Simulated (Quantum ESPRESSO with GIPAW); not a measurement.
# Solid-state NMR of Ge3N4 by GIPAW, part 2 of 2

Wanted: NMR shieldings for each site of Ge3N4.

Quantum ESPRESSO with GIPAW; PBEsol.

So far. Step 2 (Self-consistent run): It converged in 14 cycles to an estimated accuracy of 2e-13 Ry, on 20 irreducible k-points.

## Step 3: GIPAW: job nmr (continued)

Level of this step: DFT, PBEsol, plane-wave PAW (pslibrary 1.0.0 recipes), scalar-relativistic, GIPAW shieldings (Quantum ESPRESSO with GIPAW).

The f-sum rule is met to 0.026 of 77.6 (0.03 %). Converged shieldings require that this miss be small, but a small miss does not prove them. gipaw.x warns that with these symmetry operations the susceptibility and the shape term are unreliable; the other terms are not touched. This build smooths some augmentation functions of the files as it reads them, which, it says, moves results; by how much was not measured here.

From the symmetric part of each tensor, with principal values σ11 ≤ σ22 ≤ σ33: σ_iso is their mean, the span is σ33 − σ11 and the skew 3(σ_iso − σ22)/span. (gipaw.x prints an anisotropy in another convention.)

| site | atom no. | atoms in cell | σ_iso (ppm) | span (ppm) | skew |
| --- | --- | --- | --- | --- | --- |
| Ge | 1 | 6 | 1241 | 77 | -0.38 |
| N(1) | 7 | 6 | 110.1 | 21.5 | 0.67 |
| N(2) | 13 | 2 | 78.5 | 20.9 | 1.00 |

The macroscopic shape term is switched off. For a spherical sample the valence susceptibility of this run would add about 8 ppm to every site, a rough estimate, since the susceptibility converges slowly and lacks part of the PAW terms, above all in hexagonal and trigonal cells. Differences within the crystal don't depend on it, but shieldings of different compounds can't be compared to better than a few ppm without it.

An axis of order three or more runs through N(2), so two principal values coincide and the skew is ±1. In this run the largest span is that of Ge (site symmetry m), with principal values 1198, 1251 and 1275 ppm.

How the isotropic values are made up (ppm). The core part is that of the free atom's core; bare is the current of the smooth valence states; the last two are what the PAW spheres add to the diamagnetic and the paramagnetic current:

| site | core | bare | reconstruction, dia | reconstruction, para |
| --- | --- | --- | --- | --- |
| Ge | 2450.6 | 23.7 | 282.5 | -1515.4 |
| N(1) | 235.2 | 1.2 | 6.7 | -133.1 |
| N(2) | 235.2 | -11.9 | 6.7 | -151.6 |

73Ge also has a quadrupolar coupling here. It is not given: on PAW files the efg job of this gipaw.x leaves out the augmentation charge of neighbouring atoms and can miss by tens of per cent.

## Step 4: From shieldings to shifts

Covalently bonded atoms count as neighbours within 1.18 times the sum of their radii. Otherwise a cation's neighbours lie within 1.2 times its shortest bond (1.3 for large cations, each anion's radius taken off where they differ), and an anion's are the cations that count it.

| site | atom no. | atoms in cell | surroundings | bonds (Å) | σ_iso (ppm) |
| --- | --- | --- | --- | --- | --- |
| Ge | 1 | 6 | GeN4 | 1.83 to 1.85 | 1241 |
| N(1) | 7 | 6 | bound to Ge3 | 1.84 to 1.85 | 110.1 |
| N(2) | 13 | 2 | bound to Ge3 | 1.834 | 78.5 |

The 2 N sites spread over 31.5 ppm in shielding, from N(2) (least shielded) to N(1).

Simulated spectrum: 15N static powder, 9.4 T (40.6 MHz), lines broadened by 1.0 ppm; the axis counts ppm from the isotropic position of N(1), as −Δσ; rigid lattice, with dipolar and J couplings left out.

offset (ppm), intensity and a bar:
```
     44.7       0.00 
     42.7       0.00 
     40.7       0.01 
     38.7       0.31 #########
     38.1       0.51 ###############
     36.9       0.29 #########
     34.9       0.19 ######
     32.9       0.15 #####
     31.1       0.13 ####
     29.1       0.12 ####
     27.1       0.11 ###
     25.3       0.10 ###
     23.3       0.09 ###
     21.3       0.09 ###
     19.3       0.08 ##
     17.5       0.03 #
     15.5       0.00 
     13.5       0.00 
     11.7       0.00 
      9.7       0.02 #
      7.7       0.55 ################
      5.9       0.78 #######################
      4.8       1.00 ##############################
      3.9       0.78 #######################
      1.9       0.53 ################
     -0.1       0.44 #############
     -1.9       0.38 ############
     -3.9       0.34 ##########
     -5.9       0.31 #########
     -7.7       0.29 #########
     -9.7       0.27 ########
    -11.7       0.25 ########
    -13.5       0.05 ##
    -15.5       0.00 
    -17.5       0.00 
    -19.4       0.00
```

Most prominent maxima (ppm: height): 38.1: 0.51, 4.8: 1.00.

## Step 5: Outcome

```
15N shielding without shape term  : 78.5, 110.1 ppm
73Ge shielding without shape term : 1241 ppm
```

**Reading.** 15N has 2 sites, in the ratio 1:3: N(2) (bound to Ge3) at a shielding of 78.5 and N(1) (bound to Ge3) at a shielding of 110.1 ppm, shape term left out. A shift needs a reference, δ = σ_ref − σ, fixed on measured compounds; for 15N of this kind at this level too few were at hand, or they scattered too widely about a line, so none is given. No sound run at another cutoff or mesh is at hand, so convergence rests on the f-sum rule and on experience with these files. This build of gipaw.x prints that it is not audited and that its numbers are no references by themselves. It also reports spline_ps as false although the input sets it; why was not traced.

Measured cost of the runs behind these results (PBEsol, Ge3N4, 14 atoms, k-mesh 4×4×9, cutoff 55 Ry), all on 4 MPI ranks of Intel Xeon Platinum 8488C (Sapphire Rapids), shared host:

| program | run | wall time |
| --- | --- | --- |
| Quantum ESPRESSO's pw.x | SCF | 80 s |
| Quantum ESPRESSO's gipaw.x | NMR shieldings | 22 min |

Each time is that of one step. Some steps read the files of earlier runs, which need not all be listed here.

[Banner, clock, file and message-heading lines were taken out of the pw.x and gipaw.x logs.]

[Logs are printed without paths, hosts, clocks, repeated set-up lines and the standing remarks that a program may print on its own settings, such as how far it seeks lower states.]

[Hosts, paths, dates, database ids (printed as entryN), source tags and the programs' standing remarks are cut or masked in the printed files.]

[Where no reference line passes its bar on scatter, no shift is given, so a measured shift of this compound may stand uncompared.]

[This study's Quantum ESPRESSO runs used a patched development version (8.0dev).]
